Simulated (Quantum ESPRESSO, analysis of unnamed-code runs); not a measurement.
# A hop of Be in Be2C (Fm-3m), charge −2 (Quantum ESPRESSO), part 2 of 3

How high is the barrier when Be changes place in Be2C (Fm-3m)? The case: V_Be hop (2.2 Å), charge −2, in a cell of 81 host atoms with 1 Be taken out.

Quantum ESPRESSO 7.5; Quantum ESPRESSO plane-wave DFT, PBEsol, GBRV 1.5 PBEsol potentials; nudged elastic band between two relaxed defect structures at fixed charge in a uniform background.

So far: Set-up; Relaxation of the start point, charge −2.

## Step 3: Relaxation of the end point, charge −2

Level of this step: Quantum ESPRESSO plane-wave DFT, PBEsol, GBRV 1.5 PBEsol potentials; relaxation of all atoms of a defect supercell at fixed charge in a uniform background (Quantum ESPRESSO).

The end point is relaxed in the same cell and settings, so that the two energies compare. Atoms more than 3.2 Å from the middle of the hop start where the first relaxation left them, the nearer ones on or close to their ideal places, with small random displacements.

pw.in

```
&CONTROL
  calculation = 'relax'
  prefix = 'pwscf'
  outdir = './tmp'
  pseudo_dir = './pseudo'
  tprnfor = .true.
  disk_io = 'low'
  nstep = 70
  forc_conv_thr = 0.00078
  etot_conv_thr = 0.0001
/
&SYSTEM
  ibrav = 0
  nat = 80
  ntyp = 2
  ecutwfc = 40
  ecutrho = 324
  nbnd = 165
  occupations = 'fixed'
  tot_charge = -2
  nosym = .true.
/
&ELECTRONS
  conv_thr = 8d-08
  electron_maxstep = 100
  mixing_beta = 0.5
/
&IONS
  ion_dynamics = 'bfgs'
/
ATOMIC_SPECIES
Be     9.0122 be_pbesol_v1.4.uspp.F.UPF
C     12.0110 c_pbesol_v1.2.uspp.F.UPF
CELL_PARAMETERS angstrom
   0.0000000000    6.4654437965    6.4654437965
   6.4654437965    0.0000000000    6.4654437965
   6.4654437965    6.4654437965    0.0000000000
ATOMIC_POSITIONS crystal
Be     0.2508130053    0.2489753067    0.2499079531
Be     0.0841066015    0.0844168271    0.0825507494
[... 1 atom line left out ...]
Be     0.4163017215    0.4168186374    0.4157219203
[... 5 atom lines left out ...]
Be     0.2488497871    0.5843570389    0.2499818062
[... 2 atom lines left out ...]
Be     0.2492006699    0.5842786609    0.5826087973
Be     0.0826668702    0.4157935244    0.4174521055
[... 2 atom lines left out ...]
Be     0.0826749538    0.4158760339    0.7503477766
[... 10 atom lines left out ...]
Be     0.5836286179    0.2494125067    0.2511251850
[... 2 atom lines left out ...]
Be     0.5826345479    0.2492232149    0.5837456330
Be     0.4154490288    0.0835424839    0.4167482268
[... 2 atom lines left out ...]
Be     0.4156321744    0.0839203688    0.7508860495
[... 5 atom lines left out ...]
C      0.3340812746    0.3330373436    0.3340137448
[... 2 atom lines left out ...]
C      0.3322641785    0.3329775975    0.6676108827
[... 5 atom lines left out ...]
C      0.3342636690    0.6654494220    0.3335207466
[... 29 atom lines left out ...]
C      0.6678226482    0.6655574884    0.6666226602
K_POINTS gamma
```

The run is started by

```bash
$ OMP_NUM_THREADS=1 mpirun -n 8 pw.x -in pw.in > pw.out
```

Log:

```text
[shortened: banners, details of potentials and solvers, and blank lines are left out]
[banner, memory and clock lines left out]
     gamma-point specific algorithms are used
     one sub-group per band group will be used
     bravais-lattice index     =            0
     lattice parameter (alat)  =      17.2787  a.u.
     unit-cell volume          =    3647.7210 (a.u.)^3
     number of atoms/cell      =           80
     number of atomic types    =            2
     number of electrons       =       322.00
     number of Kohn-Sham states=          165
     kinetic-energy cutoff     =      40.0000  Ry
     charge density cutoff     =     324.0000  Ry
     scf convergence threshold =      8.0E-08
     mixing beta               =       0.5000
     number of iterations used =            8  plain     mixing
     energy convergence thresh.=      1.0E-04
     force convergence thresh. =      7.8E-04
     Exchange-correlation= SLA  PW   PSX  PSC
                           (   1   4  10   8   0   0   0)
     nstep                     =           70
     crystal axes: (cart. coord. in units of alat)
               a(1) = (   0.000000   0.707107   0.707107 )
               a(2) = (   0.707107   0.000000   0.707107 )
               a(3) = (   0.707107   0.707107   0.000000 )
     PseudoPot. # 1 for Be read from file:
     be_pbesol_v1.4.uspp.F.UPF
     Pseudo is Ultrasoft, Zval =  4.0
[...]
PseudoPot. # 2 for C  read from file:
     c_pbesol_v1.2.uspp.F.UPF
     Pseudo is Ultrasoft + core correction, Zval =  4.0
     atomic species   valence    mass     pseudopotential
     Be                4.00     9.01220     Be( 1.00)
     C                 4.00    12.01100     C ( 1.00)
     No symmetry found
     site n.     atom                  positions (alat units)
         1        Be     tau(   1) = (   0.3527637   0.3540632   0.3534037  )
         2        Be     tau(   2) = (   0.1180639   0.1178445   0.1191641  )
         3        C      tau(   3) = (   0.0003747  -0.0005625   0.0002729  )
         4        Be     tau(   4) = (   0.5886951   0.5883296   0.5891051  )
         5        Be     tau(   5) = (   0.3541737   0.3532358   0.1175504  )
         6        C      tau(   6) = (   0.2350263   0.2365524   0.0006618  )
         7        Be     tau(   7) = (   0.8259297   0.8245954   0.3538489  )
         8        Be     tau(   8) = (   0.5900256   0.5899236   0.1231793  )
[...]
number of k points=     1
                       cart. coord. in units 2pi/alat
        k(    1) = (   0.0000000   0.0000000   0.0000000), wk =   2.0000000
     Dense  grid:   179762 G-vectors     FFT dimensions: ( 100, 100, 100)
     Smooth grid:    62291 G-vectors     FFT dimensions: (  72,  72,  72)
     starting charge     319.9904, renormalised to     322.0000
     Self-consistent Calculation
     iteration #  1     ecut=    40.00 Ry     beta= 0.50
     total energy              =   -1796.14598318 Ry
     estimated scf accuracy    <       7.72692359 Ry
     iteration #  2     ecut=    40.00 Ry     beta= 0.50
     total energy              =   -1798.02280537 Ry
     estimated scf accuracy    <       0.49194727 Ry
     iteration #  3     ecut=    40.00 Ry     beta= 0.50
     total energy              =   -1798.05902180 Ry
     estimated scf accuracy    <       0.10805335 Ry
[...]
[... 76 further cycles ...]
[...]
estimated scf accuracy    <       0.00000018 Ry
     iteration #  4     ecut=    40.00 Ry     beta= 0.50
     total energy              =   -1798.21384832 Ry
     estimated scf accuracy    <       0.00000002 Ry
     iteration #  5     ecut=    40.00 Ry     beta= 0.50
     total energy              =   -1798.21384832 Ry
     estimated scf accuracy    <          2.1E-09 Ry
     iteration #  6     ecut=    40.00 Ry     beta= 0.50
     End of self-consistent calculation
          k = 0.0000 0.0000 0.0000 (  7797 PWs)   bands (ev):
   -88.6863 -88.6590 -88.6585 -88.6583 -88.6579 -88.6576 -88.6570 -88.6341
   -88.6340 -88.6339 -88.6326 -88.6311 -88.6310 -88.6309 -88.6308 -88.6307
   -88.6306 -88.6304 -88.6303 -88.6221 -88.6218 -88.6217 -88.6217 -88.5783
   -88.5759 -88.5746 -88.5741 -88.5739 -88.5734 -88.5726 -88.5723 -88.5721
   -88.5718 -88.5558 -88.5555 -88.5551 -88.5519 -88.4466 -88.4464 -88.4462
   -88.4462 -88.4461 -88.4459 -88.4457 -88.4456 -88.4455 -88.4454 -88.4450
   -88.4447 -88.1091 -88.1089 -88.1088 -88.1087  -5.0107  -3.4027  -3.3611
    -3.3609  -3.3607  -3.2599  -3.2596  -3.2583  -3.1166  -2.8013  -2.8004
[...]
highest occupied, lowest unoccupied level (ev):    10.1813   12.4091
!    total energy              =   -1798.21384832 Ry
     estimated scf accuracy    <          2.0E-10 Ry
     The total energy is the sum of the following terms:
     one-electron contribution =    -717.77348090 Ry
     hartree contribution      =     280.23941754 Ry
     xc contribution           =    -366.67775576 Ry
     ewald contribution        =    -994.00202920 Ry
     convergence has been achieved in   6 iterations
     Forces acting on atoms (cartesian axes, Ry/au):
     atom    1 type  1   force =     0.00004269    0.00013677    0.00007823
     atom    2 type  1   force =    -0.00002759   -0.00011711    0.00001614
     atom    3 type  2   force =    -0.00002161   -0.00003401   -0.00029260
     atom    4 type  1   force =    -0.00003826   -0.00003860    0.00063706
     atom    5 type  1   force =     0.00000798    0.00005684    0.00002887
     atom    6 type  2   force =    -0.00000082   -0.00001398   -0.00018230
     atom    7 type  1   force =    -0.00011867   -0.00012744    0.00009690
     atom    8 type  1   force =    -0.00000126   -0.00003528   -0.00007981
[...]
Total force =     0.002338     Total SCF correction =     0.000036
     Energy error            =      1.4E-05 Ry
     Gradient error          =      8.5E-04 Ry/Bohr
     number of scf cycles    =  12
     number of bfgs steps    =  11
     energy             old  =   -1798.2138346538 Ry
     energy             new  =   -1798.2138483222 Ry
     CASE: energy            _new < energy            _old
     new trust radius        =       0.0036644574 bohr
     new conv_thr            =       0.0000000008 Ry
ATOMIC_POSITIONS (crystal)
Be               0.2518468203        0.2517499299        0.2494917560
Be               0.0838100396        0.0836694773        0.0818142159
C                0.0003447078        0.0002069456        0.0003937033
Be               0.4035284079        0.4034269304        0.4297625137
Be               0.0838124640        0.0836783555        0.4171710592
C               -0.0000169227       -0.0001472977        0.3333121512
Be               0.2518607015        0.2517320739        0.9133825153
Be               0.0962656471        0.0961265413        0.7370490288
[...]
Self-consistent Calculation
     iteration #  1     ecut=    40.00 Ry     beta= 0.50
     total energy              =   -1798.21385521 Ry
     estimated scf accuracy    <       0.00000309 Ry
     iteration #  2     ecut=    40.00 Ry     beta= 0.50
     total energy              =   -1798.21385577 Ry
     estimated scf accuracy    <       0.00000061 Ry
     iteration #  3     ecut=    40.00 Ry     beta= 0.50
     total energy              =   -1798.21385588 Ry
     estimated scf accuracy    <       0.00000010 Ry
     iteration #  4     ecut=    40.00 Ry     beta= 0.50
     total energy              =   -1798.21385590 Ry
     estimated scf accuracy    <       0.00000001 Ry
     iteration #  5     ecut=    40.00 Ry     beta= 0.50
     total energy              =   -1798.21385590 Ry
     estimated scf accuracy    <          1.3E-09 Ry
     iteration #  6     ecut=    40.00 Ry     beta= 0.50
     End of self-consistent calculation
          k = 0.0000 0.0000 0.0000 (  7797 PWs)   bands (ev):
   -88.6868 -88.6590 -88.6586 -88.6586 -88.6582 -88.6578 -88.6574 -88.6346
   -88.6345 -88.6344 -88.6329 -88.6317 -88.6317 -88.6316 -88.6314 -88.6314
   -88.6313 -88.6311 -88.6309 -88.6222 -88.6219 -88.6218 -88.6217 -88.5783
   -88.5744 -88.5742 -88.5741 -88.5739 -88.5726 -88.5720 -88.5718 -88.5717
   -88.5713 -88.5559 -88.5556 -88.5553 -88.5520 -88.4462 -88.4462 -88.4460
   -88.4459 -88.4459 -88.4457 -88.4456 -88.4455 -88.4455 -88.4454 -88.4453
   -88.4449 -88.1083 -88.1082 -88.1081 -88.1081  -5.0108  -3.4034  -3.3612
    -3.3609  -3.3608  -3.2594  -3.2592  -3.2586  -3.1177  -2.8009  -2.8004
[...]
highest occupied, lowest unoccupied level (ev):    10.1813   12.4083
!    total energy              =   -1798.21385590 Ry
     estimated scf accuracy    <          1.6E-10 Ry
     The total energy is the sum of the following terms:
     one-electron contribution =    -717.77617980 Ry
     hartree contribution      =     280.24067212 Ry
     xc contribution           =    -366.67765350 Ry
     ewald contribution        =    -994.00069472 Ry
     convergence has been achieved in   6 iterations
     Forces acting on atoms (cartesian axes, Ry/au):
     atom    1 type  1   force =     0.00010983    0.00019236    0.00013170
     atom    2 type  1   force =    -0.00002134   -0.00009340    0.00006874
     atom    3 type  2   force =     0.00001191    0.00000168   -0.00031110
     atom    4 type  1   force =    -0.00004784   -0.00002282    0.00030931
     atom    5 type  1   force =     0.00004249    0.00003171    0.00004439
     atom    6 type  2   force =    -0.00003408    0.00001111   -0.00014250
     atom    7 type  1   force =    -0.00014737   -0.00018201    0.00011238
     atom    8 type  1   force =     0.00000358   -0.00003436   -0.00013446
[...]
Total force =     0.001814     Total SCF correction =     0.000029
     Energy error            =      7.6E-06 Ry
     Gradient error          =      5.1E-04 Ry/Bohr
     bfgs converged in  13 scf cycles and  12 bfgs steps
     (criteria: energy <  1.0E-04 Ry, force <  7.8E-04 Ry/Bohr)
     End of BFGS Geometry Optimization
     Final energy             =   -1798.2138558980 Ry
Begin final coordinates
ATOMIC_POSITIONS (crystal)
Be               0.2518468203        0.2517499299        0.2494917560
Be               0.0838100396        0.0836694773        0.0818142159
C                0.0003447078        0.0002069456        0.0003937033
Be               0.4035284079        0.4034269304        0.4297625137
Be               0.0838124640        0.0836783555        0.4171710592
C               -0.0000169227       -0.0001472977        0.3333121512
Be               0.2518607015        0.2517320739        0.9133825153
Be               0.0962656471        0.0961265413        0.7370490288
[...]
End final coordinates
```

Relaxation path:

| step | energy less that of the first step (eV) |
| --- | --- |
| 0 | 0.0000 |
| 1 | -1.2303 |
| 2 | -1.7345 |
| 3 | -1.8271 |
| 4 | -1.8980 |
| 5 | -1.9177 |
| 6 | -1.9252 |
| 7 | -1.9307 |
| 8 | -1.9319 |
| 9 | -1.9324 |
| 10 | -1.9326 |
| 11 | -1.9328 |
| 12 | -1.9329 |

The atoms that moved most (Å):

| atom | dx | dy | dz | length |
| --- | --- | --- | --- | --- |
| Be4 | 0.004 | 0.008 | -0.169 | 0.169 |
| Be35 | -0.010 | -0.165 | 0.001 | 0.166 |
| Be14 | -0.001 | 0.165 | 0.008 | 0.165 |
| Be17 | -0.164 | 0.002 | 0.008 | 0.164 |
| Be32 | 0.163 | 0.007 | 0.005 | 0.163 |
| Be37 | -0.007 | 0.006 | 0.123 | 0.124 |
| Be8 | -0.008 | -0.006 | 0.118 | 0.118 |
| C41 | -0.064 | -0.070 | 0.055 | 0.110 |

Neighbours of Be4 at the end:

| atom | distance (Å) |
| --- | --- |
| C44 | 1.819 |
| C41 | 1.820 |
| C50 | 1.971 |
| C68 | 1.971 |
| Be13 | 2.152 |
| Be31 | 2.152 |
| Be10 | 2.152 |
| Be28 | 2.152 |

Numbers from this step:

| Item | Value |
| --- | --- |
| highest filled level | 10.18 eV |
| lowest empty level | 12.41 eV |
| r.m.s. move of the farther half of the atoms | 0.01673 Å |
| largest move from the ideal geometry of this structure, a common shift of the far atoms taken out | 0.1773 Å |

The relaxation gained 1.933 eV and ended with a largest force component of 0.013 eV/Å. The end lies within 1 meV of the start.

(Continued in part 3 of 3.)

[Logs are printed without paths, hosts, clocks, repeated set-up lines and the standing remarks that a program may print on its own settings, such as how far it seeks lower states.]

[Hosts, paths, dates, database ids (printed as entryN), source tags and the programs' standing remarks are cut or masked in the printed files.]
